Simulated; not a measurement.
## The energy per atom of Fe (bcc)

Aim: the relaxed structure and energy per atom of Fe (bcc), a reference for formation energies.

Calculated with an electronic-structure code; plane-wave PAW DFT, PBE; relaxation of a reference phase for chemical potentials; PAW set soft_1.

### Step 1. The structure

The structure is cubic, space group Im-3m (No. 229). The conventional cell has a = 2.866 Å, b = 2.866 Å, c = 2.866 Å, α = 90.00°, β = 90.00°, γ = 90.00°. Nearest to Fe lie 8 Fe at 2.48 Å.

### Step 2. Reference phase

Cell and atoms are relaxed together, until forces and stress fall under their thresholds.

pbe/input.yaml reads:

```yaml
crystal:
  lattice:
    - [-1.43325, 1.43325, 1.43325]
    - [1.43325, -1.43325, 1.43325]
    - [1.43325, 1.43325, -1.43325]
  atoms:
    - { symbol: Fe, position: [0.0, 0.0, 0.0], spin: 2.5 }
magnetization:
  spin_polarized: true
basis:
  ecutwfc: 420
  xc_grid: 2
hamiltonian:
  xc: pbe
  pseudopotentials: { kind: paw, paw: { folder: soft_1 } }
kpoints:
  mp_grid: { grid: [19, 19, 19] }
scf:
  occupations: { method: fermi_dirac, width: 0.05 }
  max_iter: 150
output:
  forces: true
  stress: true
relax:
  f_tol: 0.01
  max_steps: 60
  cell: {}
checkpoint:
  write: "../pbe.run"
  compress: false
  write_wavefunctions: false
  write_every: 100000
```

Command:

```sh
dft run input.yaml --threads 2 --pin off --max-ram 7536MiB --backend cpu --events-out ev --progress --plain --runs-dir out
```

Numbers of over 12 decimals in the logs are rounded to 6 here.

The log of the run:

```text
[... repeated set-up lines and file paths are left out, and long positions are rounded to six places ...]
Engine: dft, aarch64-unknown-linux-gnu
Pseudopotentials: kind: paw
Pseudopotential: Fe, paw, valence charge 16, recommended cutoff 420 eV (normal), soft_1/Fe.paw
Functional definition: PBE
  parameter kappa = 0.804
  parameter beta = 0.066725
  exchange = pbe_x(kappa = kappa, mu = beta*pi^2/3)
  correlation = pbe_c(beta = beta)
Crystal: 1 atoms, lattice volume = 11.777 Å³
Basis set: ecut = 420 eV, 225 PW (Γ), exchange–correlation on 36×36×36 points (8 copies of the dense FFT grid, shifted against one another)
Bands: 14, of which v1, the nominal top of the filled ones, is band 8 counted from 1 (7 counted from 0)
Symmetry: 48 space group operations
Space group: Im-3m (ITA 229), of the structure as read, at distance tolerance 2.3e-5 Å
Magnetic group: BNS 229.140 (UNI 1642), of the structure as read, at distance tolerance 2.3e-5 Å
k-points: 220 of 6859
Non-local potential: Fe, projectors of the file, l = 0: 3, l = 1: 2, l = 2: 3, l = 3: 1
PAW form: soft (Blöchl's): semilocal exchange-correlation on the pseudo side does not see the compensation charge
PAW one-centre angular grid: Fe, 590 points (default); XC on 64 Gauss nodes
Initial density: superposition of atomic densities (chi_scale 0.1, normalization cell)
Starting moments: Σ|m| = 2.5 μB on 1 of 1 site
Initial wavefunctions: pseudopotential atomic-orbital guess
Functional: x = pbe(κ = 0.804, μ = 0.219515), c = pbe(β = 0.066725)
SCF iter   1: F=—  HF=-4480.483633 eV  |F-HF|=—  |Δ(HF+E_count)|=         —  Δρ=7.73e-2 (↑5.87e-2 ↓7.73e-2)  dr2=1.42e0  dr2_m=5.84e-2  M=2.230 μB ∫|m|=2.277 μB  β_m=0.30  ethr=3.10e-3  ⟨swp⟩=5.0  Hψ=29703  notcnv=0
Mixer restart at iter 1: flushing history
preconditioner: auto → none  [metal: Δε(μ)=0.030 eV  Ē_g=14.148 eV  σ=0.050 eV  W_gap=0.14  n_scr=0 (ndim 8)  ℏωp=30.6 eV  f_vac=0.000  D(μ)=0.84/eV (n_scr^D=12)]
SCF iter   2: F=—  HF=-4479.871733 eV  |F-HF|=—  |Δ(HF+E_count)|=   6.12e-1  Δρ=3.64e-2 (↑3.64e-2 ↓1.99e-2)  dr2=3.99e-2  dr2_m=7.19e-2  M=2.299 μB ∫|m|=2.372 μB  β_m=0.29  ethr=3.10e-3  ⟨swp⟩=3.1  Hψ=15161  notcnv=0  defer=465
SCF iter   3: F=—  HF=-4480.086384 eV  |F-HF|=—  |Δ(HF+E_count)|=         —  Δρ=1.81e-2 (↑1.81e-2 ↓1.73e-2)  dr2=4.27e-3  dr2_m=3.03e-2  M=2.254 μB ∫|m|=2.335 μB  β_m=0.29  ethr=2.49e-4  ⟨swp⟩=2.9  Hψ=12332  notcnv=0  defer=463
Mixer restart at iter 3: flushing history
SCF iter   4: F=—  HF=-4480.234223 eV  |F-HF|=—  |Δ(HF+E_count)|=   1.48e-1  Δρ=1.40e-2 (↑1.40e-2 ↓1.25e-2)  dr2=4.33e-3  dr2_m=1.65e-2  M=2.245 μB ∫|m|=2.335 μB  β_m=0.63  ethr=2.67e-5  ⟨swp⟩=2.2  Hψ=11599  notcnv=0  defer=459
SCF iter   5: F=—  HF=-4480.471832 eV  |F-HF|=—  |Δ(HF+E_count)|=   2.38e-1  Δρ=2.65e-3 (↑2.65e-3 ↓2.44e-3)  dr2=9.38e-4  dr2_m=3.36e-4  M=2.224 μB ∫|m|=2.340 μB  β_m=0.81  ethr=2.67e-5  ⟨swp⟩=2.6  Hψ=12872  notcnv=0  defer=459
SCF iter   6: F=—  HF=-4480.482889 eV  |F-HF|=—  |Δ(HF+E_count)|=   1.11e-2  Δρ=6.35e-3 (↑6.35e-3 ↓2.26e-3)  dr2=6.02e-3  dr2_m=4.64e-4  M=2.233 μB ∫|m|=2.356 μB  β_m=0.59  ethr=5.86e-6  ⟨swp⟩=2.3  Hψ=13440  notcnv=0  defer=455  recentre
SCF iter   7: F=—  HF=-4480.482124 eV  |F-HF|=—  |Δ(HF+E_count)|=   7.65e-4  Δρ=5.64e-4 (↑5.64e-4 ↓3.38e-4)  dr2=4.14e-5  dr2_m=8.09e-6  M=2.222 μB ∫|m|=2.347 μB  β_m=0.60  ethr=5.86e-6  ⟨swp⟩=2.0  Hψ=11847  notcnv=0  defer=452
SCF iter   8: F=—  HF=-4480.482188 eV  |F-HF|=—  |Δ(HF+E_count)|=   6.35e-5  Δρ=1.14e-4 (↑1.14e-4 ↓6.89e-5)  dr2=3.73e-7  dr2_m=8.39e-7  M=2.223 μB ∫|m|=2.347 μB  β_m=0.80  ethr=2.59e-7  ⟨swp⟩=2.5  Hψ=9467  notcnv=0  defer=452
SCF iter   9: F=—  HF=-4480.482191 eV  |F-HF|=—  |Δ(HF+E_count)|=   2.99e-6  Δρ=6.12e-5 (↑6.12e-5 ↓1.82e-5)  dr2=1.73e-7  dr2_m=1.64e-7  M=2.223 μB ∫|m|=2.348 μB  β_m=0.90  ethr=2.33e-9  ⟨swp⟩=2.1  Hψ=9052  notcnv=0  defer=452
SCF iter  10: F=—  HF=-4480.482191 eV  |F-HF|=—  |Δ(HF+E_count)|=   1.78e-8  Δρ=2.24e-5 (↑2.24e-5 ↓6.01e-6)  dr2=7.20e-8  dr2_m=7.39e-9  M=2.223 μB ∫|m|=2.348 μB  β_m=0.90  ethr=1.08e-9  ⟨swp⟩=2.5  Hψ=9265  notcnv=0  defer=452
SCF iter  11: F=-4480.482191 eV  HF=-4480.482191 eV  |F-HF|=6.05e-9  |Δ(HF+E_count)|=   2.71e-8  Δρ=6.45e-6 (↑6.45e-6 ↓2.74e-6)  dr2=7.68e-9  dr2_m=3.80e-10  M=2.223 μB ∫|m|=2.348 μB  ethr=4.50e-10  ⟨swp⟩=2.1  Hψ=18107  notcnv=0
SCF 1 converged in 11 iterations: F = -4480.482191 eV  dr2 = 7.68e-9
  greatest PAW one-centre occupation: 1.001 electrons in one spin orbital (limit 2), on the Fe atom at site 0 (counted from 0), in its partial waves of l = 1
relax step   1: F+E_penalty+E_count = -4480.48219076 eV  Δ(F+E_penalty+E_count) = +0.000e0 eV  max|allowed force component| = 0.000e0 eV/Å  Δτ_max = 0.0000 Å  P = -6.595 GPa  Ω = 11.777 Å³  (11 SCF iters, dr2 threshold 1.00e-7 eV, accepted)
[... the SCF cycles and remarks between the steps are left out from here to the last step ...]
relax step   2: F+E_penalty+E_count = -4480.49013958 eV  Δ(F+E_penalty+E_count) = -7.949e-3 eV  max|allowed force component| = 0.000e0 eV/Å  Δτ_max = 0.0000 Å  P = -2.534 GPa  Ω = 11.514 Å³  energy of the carried Pulay correction = +3.760e-4 eV  (8 SCF iters, dr2 threshold 1.00e-7 eV, accepted)
relax step   3: F+E_penalty+E_count = -4480.49153243 eV  Δ(F+E_penalty+E_count) = -1.393e-3 eV  max|allowed force component| = 0.000e0 eV/Å  Δτ_max = 0.0000 Å  P = +0.200 GPa  Ω = 11.356 Å³  energy of the carried Pulay correction = +6.063e-4 eV  (8 SCF iters, dr2 threshold 1.00e-7 eV, accepted)
relax step   4: F+E_penalty+E_count = -4480.49152279 eV  Δ(F+E_penalty+E_count) = +9.644e-6 eV  max|allowed force component| = 0.000e0 eV/Å  Δτ_max = 0.0000 Å  P = -0.003 GPa  Ω = 11.368 Å³  energy of the carried Pulay correction = +5.896e-4 eV  (6 SCF iters, dr2 threshold 1.00e-7 eV, accepted)
Initial wavefunctions: pseudopotential atomic-orbital guess (no wavefunctions were taken with the density)
iter 1 solved again at ethr=2.33e-8 eV; its pass at ethr=3.10e-3 eV (dr2=3.73e-6 eV) is discarded
SCF iter   1: F=—  HF=-4480.490871 eV  |F-HF|=—  |Δ(HF+E_count)|=         —  Δρ=1.92e-4 (↑1.92e-4 ↓1.26e-4)  dr2=6.98e-6  dr2_m=1.96e-7  M=2.189 μB ∫|m|=2.303 μB  β_m=0.65  ethr=2.33e-8  ⟨swp⟩=2.9  Hψ=47486  notcnv=0
SCF iter   2: F=—  HF=-4480.490869 eV  |F-HF|=—  |Δ(HF+E_count)|=   2.21e-6  Δρ=1.37e-4 (↑1.37e-4 ↓5.81e-5)  dr2=2.58e-6  dr2_m=2.12e-7  M=2.189 μB ∫|m|=2.303 μB  β_m=0.42  ethr=2.33e-8  ⟨swp⟩=2.3  Hψ=8614  notcnv=0
SCF iter   3: F=—  HF=-4480.490869 eV  |F-HF|=—  |Δ(HF+E_count)|=   1.48e-8  Δρ=4.19e-5 (↑4.19e-5 ↓2.76e-5)  dr2=2.32e-7  dr2_m=1.37e-8  M=2.189 μB ∫|m|=2.303 μB  β_m=0.45  ethr=1.61e-8  ⟨swp⟩=2.6  Hψ=9241  notcnv=0
SCF iter   4: F=—  HF=-4480.490870 eV  |F-HF|=—  |Δ(HF+E_count)|=   6.25e-7  Δρ=1.02e-5 (↑8.24e-6 ↓1.02e-5)  dr2=1.63e-8  dr2_m=8.46e-10  M=2.189 μB ∫|m|=2.303 μB  β_m=0.72  ethr=1.45e-9  ⟨swp⟩=1.0  Hψ=6160  notcnv=0
SCF iter   5: F=—  HF=-4480.490870 eV  |F-HF|=—  |Δ(HF+E_count)|=   7.37e-7  Δρ=1.01e-5 (↑1.01e-5 ↓5.98e-6)  dr2=2.08e-8  dr2_m=1.01e-9  M=2.189 μB ∫|m|=2.303 μB  β_m=0.86  ethr=1.02e-10  ⟨swp⟩=2.0  Hψ=9761  notcnv=0
SCF iter   6: F=—  HF=-4480.490870 eV  |F-HF|=—  |Δ(HF+E_count)|=   1.36e-7  Δρ=4.47e-6 (↑4.47e-6 ↓1.89e-6)  dr2=3.17e-9  dr2_m=2.65e-10  M=2.189 μB ∫|m|=2.303 μB  β_m=0.93  ethr=1.02e-10  ⟨swp⟩=2.0  Hψ=9635  notcnv=0
SCF iter   7: F=—  HF=-4480.490871 eV  |F-HF|=—  |Δ(HF+E_count)|=   7.08e-9  Δρ=2.76e-7 (↑2.76e-7 ↓1.95e-7)  dr2=1.94e-11  dr2_m=3.28e-13  M=2.189 μB ∫|m|=2.303 μB  β_m=0.94  ethr=1.98e-11  ⟨swp⟩=2.0  Hψ=9478  notcnv=0
SCF iter   8: F=—  HF=-4480.490871 eV  |F-HF|=—  |Δ(HF+E_count)|=  1.00e-11  Δρ=1.23e-8 (↑1.23e-8 ↓9.00e-9)  dr2=7.10e-15  dr2_m=1.78e-15  M=2.189 μB ∫|m|=2.303 μB  β_m=0.93  ethr=1.00e-12  ⟨swp⟩=1.4  Hψ=7056  notcnv=0
SCF iter   9: F=-4480.490871 eV  HF=-4480.490871 eV  |F-HF|=9.09e-13  |Δ(HF+E_count)|=  9.09e-13  Δρ=6.35e-9 (↑6.35e-9 ↓3.35e-9)  dr2=6.02e-15  dr2_m=3.58e-16  M=2.189 μB ∫|m|=2.303 μB  ethr=1.00e-12  ⟨swp⟩=2.9  Hψ=18907  notcnv=0
SCF 5 converged in 9 iterations: F = -4480.490871 eV  dr2 = 6.02e-15
relax step   5: F+E_penalty+E_count = -4480.49087050 eV  Δ(F+E_penalty+E_count) = +6.523e-4 eV  max|allowed force component| = 0.000e0 eV/Å  Δτ_max = 0.0000 Å  P = +0.042 GPa  Ω = 11.368 Å³  stress off target by 4.16e-2 GPa  SCF on the basis re-selected at this cell (its energy is not comparable with the rows above)  (9 SCF iters)
basis re-selected at this cell: Δ(F+E_penalty+E_count) = +6.523e-4 eV, ΔP = +0.045 GPa vs the last step (what re-selecting the basis moved, of the pressure what is left beyond the Pulay correction that the steps carried, after the strain that the cell walked [...]
SCF converged after 9 iterations
Magnetization: 2.1888 μB (9.0944 up, 6.9056 down)
Absolute magnetization: 2.3030 μB (∫|ρ↑−ρ↓|, with the PAW one-centre terms)
Spin contamination: 0.0373 ħ² per cell (⟨S²⟩ above its minimum at these occupations)
Per-site moments (μB) at R_I (Å): [(2.234458, 1.012025)]
Free energy (F): -4480.490871 eV
Harris-Foulkes:  -4480.490871 eV  (|F-HF|=9.09e-13)
Internal energy: -4480.482726 eV  (E = F + TS)
E sigma→0 (E₀):  -4480.486798 eV
Entropy (-TS):   -0.008144 eV (-8.144 meV/atom)
Fermi energy:    18.416189 eV
--- Per-component energies (eV) ---
  E_band       = -213.672274
  E_kinetic    = 330.612358
  E_local      = -2113.796599  (includes V_loc(G=0)·N_el)
  E_nonlocal   = 289.168604
  E_hartree    = 873.726253
  E_xc         = -110.757339
  E_vxc        = -142.286030  (∫ρ·V_xc dr)
  E_paw        = -1381.689215  (= ΣΔE_a)
  E_vpaw       = -324.822100  (= ΣTr[D̂ρ^β])
  E_aug_tail   = -0.001016  (compensation charges beyond the density's cutoff)
  E_ewald      = -2367.745770
  E_smearing   = -0.008144  (= −TS)
  E_closure    = 0.000000  (closes the sum)
  Σ components = -4480.490871   (vs F -4480.490871, Δ=0.00e0)
--- Forces (eV/Å), atoms counted from 1 ---
  atom   1  Fe    -0.00000000     0.00000000     0.00000000
  max |Σ_I F_I| component: 1.40e-31 eV/Å
--- Stress (GPa, compression-positive) ---
        0.041606      -0.000000       0.000000
       -0.000000       0.041606       0.000000
       -0.000000       0.000000       0.041606
  P = ⅓ Tr σ = 0.0416 GPa (0.416 kbar)
--- Relaxed structure (4 steps of the walk, 4 accepted, 1 SCFs on fresh bases) ---
  F+E_penalty+E_count = -4480.49087050 eV   max|allowed force component| = 0.000e0 eV/Å   (the final SCF, on the basis selected at the relaxed cell)
  cell:  # Å, volume = 11.3679 Å³
    - [-1.416468, 1.416468, 1.416468]
    - [1.416468, -1.416468, 1.416468]
    - [1.416468, 1.416468, -1.416468]
  atoms:
    - { symbol: Fe, position: [0.0, 0.0, 0.0] }
```

The job ended after 21 s (2 threads of Arm Neoverse V2, shared host; peak memory 0.33 GiB; 25 s of CPU time).

The steps of the relaxation:

| step | energy less that of the first step (eV) | largest force component (eV/Å) | pressure (GPa) | volume (Å³) |
| --- | --- | --- | --- | --- |
| 1 | 0.0000 | 0.0000 | -6.60 | 11.78 |
| 2 | -0.0079 | 0.0000 | -2.53 | 11.51 |
| 3 | -0.0093 | 0.0000 | 0.20 | 11.36 |
| 4 | -0.0093 | 0.0000 | 0.00 | 11.37 |
| 5* | -0.0087 | 0.0000 | 0.04 | 11.37 |

Relaxation steps marked * repeat the geometry before them on a plane-wave basis chosen anew for their cell, so energy and pressure can jump there.

| conventional cell, symmetrised | before | after | change |
| --- | --- | --- | --- |
| a (Å) | 2.866 | 2.833 | -1.2 % |
| b (Å) | 2.866 | 2.833 | -1.2 % |
| c (Å) | 2.866 | 2.833 | -1.2 % |
| volume (Å³/atom) | 11.78 | 11.37 | -3.5 % |

The relaxed structure:

```cif
data_structure
_symmetry_space_group_name_H-M 'P 1'
_symmetry_Int_Tables_number 1
_cell_length_a 2.4534
_cell_length_b 2.4534
_cell_length_c 2.4534
_cell_angle_alpha 109.471
_cell_angle_beta 109.471
_cell_angle_gamma 109.471
_cell_volume 11.37
loop_
_atom_site_label
_atom_site_type_symbol
_atom_site_fract_x
_atom_site_fract_y
_atom_site_fract_z
_atom_site_occupancy
Fe1 Fe 0.00000 0.00000 0.00000 1
```

This step gave:

| Item | Value |
| --- | --- |
| total moment | 2.189 μB |
| integral of the absolute spin density | 2.303 μB |
| site moments | 2.234 μB |
| spin contamination | 0.03728 |
| energy per atom on the program's zero | -4480.4868 eV |

Site moment by atom:

| atom | site moment (μB) |
| --- | --- |
| Fe1 | 2.23 |

The relaxation ends with a pressure of 0.04 GPa.

### Step 3. What came out

```json
{
 "volume per atom, start and end": "11.78 and 11.37 Å³",
 "cell vectors at the end, lengths": "2.453, 2.453, 2.453 Å",
 "total moment per atom": "2.19 μB"
}
```

**Reading.** The cell shrank by 3.5 % in volume. The energy per atom is on the program's own zero and has a meaning only in differences between runs alike. One magnetic start was tried, so a lower magnetic order may exist.

[Logs are printed without paths, hosts, clocks, repeated set-up lines and the standing remarks that a program may print on its own settings, such as how far it seeks lower states.]

[Elemental Th, Pa, Ac and Ra were run at their measured lattice, without relaxation.]

[Hosts, paths, dates, database ids (printed as entryN), source tags and the programs' standing remarks are cut or masked in the printed files.]
